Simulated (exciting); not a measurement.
Consider BaTiO3 (Barioperovskite), space group Amm2.

```
Ba Ti O
1.0
     3.98550    0.00000    0.00000
     0.00000    2.83690    2.84515
     0.00000   -2.83690    2.84515
Ba Ti O
1 1 3
Cartesian
  0.0000 0.0000 0.0000
  1.9928 0.0000 2.9157
  1.9928 1.3804 4.2594
  1.9928 -1.3804 4.2594
  0.0000 0.0000 2.7735
```

Absorber: atom 3, with 1 Ti at 1.93 Å and 1 Ti at 2.09 Å (linear, site symmetry m). Method: exciting, all-electron LAPW+lo, LDA, exchange and screened direct term (singlet BSE), 4×3×3 shifted k points, 41 conduction bands, |G+q| up to 3 bohr⁻¹, full RPA screening with nempty = 65, Lorentzian half width 0.45 eV.

**Question.** Predict the O K near-edge structure at this level.

Bound core exciton? Yes on this mesh: the first bright state (over 5 % of the brightest) lies at -0.57 eV from the Kohn–Sham onset and at -0.82 eV from the lowest bare transition of its own mesh. Maxima (height): -0.1 eV (1.00), 2.3 eV (0.73), 5.2 eV (0.86), 8.7 eV (0.41), 10.6 eV (0.45), 12.6 eV (0.57) and 13.4 eV (0.68); 3 lower ones aren't listed.

Energy from the Kohn–Sham onset, core level to the lowest empty state found on the meshes used; Im ε in relative units:

| E (eV) | Im ε |
| --- | --- |
| -5.0 | 0.02 |
| -4.5 | 0.03 |
| -4.0 | 0.03 |
| -3.5 | 0.04 |
| -3.0 | 0.05 |
| -2.5 | 0.07 |
| -2.0 | 0.10 |
| -1.5 | 0.18 |
| -1.0 | 0.39 |
| -0.5 | 0.85 |
| 0.0 | 0.98 |
| 0.5 | 0.65 |
| 1.0 | 0.52 |
| 1.5 | 0.55 |
| 2.0 | 0.61 |
| 2.5 | 0.70 |
| 3.0 | 0.52 |
| 3.5 | 0.53 |
| 4.0 | 0.62 |
| 4.5 | 0.73 |
| 5.0 | 0.83 |
| 5.5 | 0.85 |
| 6.0 | 0.82 |
| 6.5 | 0.70 |
| 7.0 | 0.53 |
| 7.5 | 0.46 |
| 8.0 | 0.40 |
| 8.5 | 0.40 |
| 9.0 | 0.37 |
| 9.5 | 0.27 |
| 10.0 | 0.32 |
| 10.5 | 0.44 |
| 11.0 | 0.40 |
| 11.5 | 0.40 |
| 12.0 | 0.41 |
| 12.5 | 0.56 |
| 13.0 | 0.57 |
| 13.5 | 0.66 |
| 14.0 | 0.55 |
| 14.5 | 0.48 |
| 15.0 | 0.41 |
| 15.5 | 0.34 |
| 16.0 | 0.28 |
| 16.5 | 0.21 |
| 17.0 | 0.17 |
| 17.5 | 0.20 |
| 18.0 | 0.24 |
| 18.5 | 0.26 |
| 19.0 | 0.27 |
| 19.5 | 0.27 |
| 20.0 | 0.24 |
| 20.5 | 0.33 |
| 21.0 | 0.25 |
| 21.5 | 0.23 |
| 22.0 | 0.24 |
| 22.5 | 0.18 |
| 23.0 | 0.15 |
| 23.5 | 0.15 |
| 24.0 | 0.13 |
| 24.5 | 0.11 |
| 25.0 | 0.10 |
| 25.5 | 0.11 |
| 26.0 | 0.11 |

A mesh of 36 points doesn't converge binding energies, and fine structure above the first lines is partly noise of the mesh. The kernel cutoff is low for a compact core orbital, so the effect of exchange is a lower bound. The zero comes from the unshifted 4×4×4 ground-state mesh; it is exact only where the band minimum lies on that mesh. The Kohn–Sham onset, 502 eV, is no photon energy: the scale needs a rigid shift. Bands and screening come from semilocal DFT, whose small gap overscreens. Vibrations and energy-dependent lifetimes are left out. The structure is a published determination, not relaxed.

Measured cost of the runs behind these results (exciting, LDA, LAPW, BaTiO3, 5 atoms), all on 2 MPI ranks of Arm Neoverse V1, shared host:

| run | k-mesh | empty bands | wall time |
| --- | --- | --- | --- |
| SCF | 4×4×4 | – | 5.2 min |
| core-level BSE, from stored matrix elements | 4×3×3 | 41 | 19 min |

Each time is that of one step. Some steps read the files of earlier runs, which need not all be listed here.

[Banner, clock and machine lines of the logs are left out without a mark of their own.]

[Logs are printed without paths, hosts, clocks, repeated set-up lines and the standing remarks that a program may print on its own settings, such as how far it seeks lower states.]

[Hosts, paths, dates, database ids (printed as entryN), source tags and the programs' standing remarks are cut or masked in the printed files.]
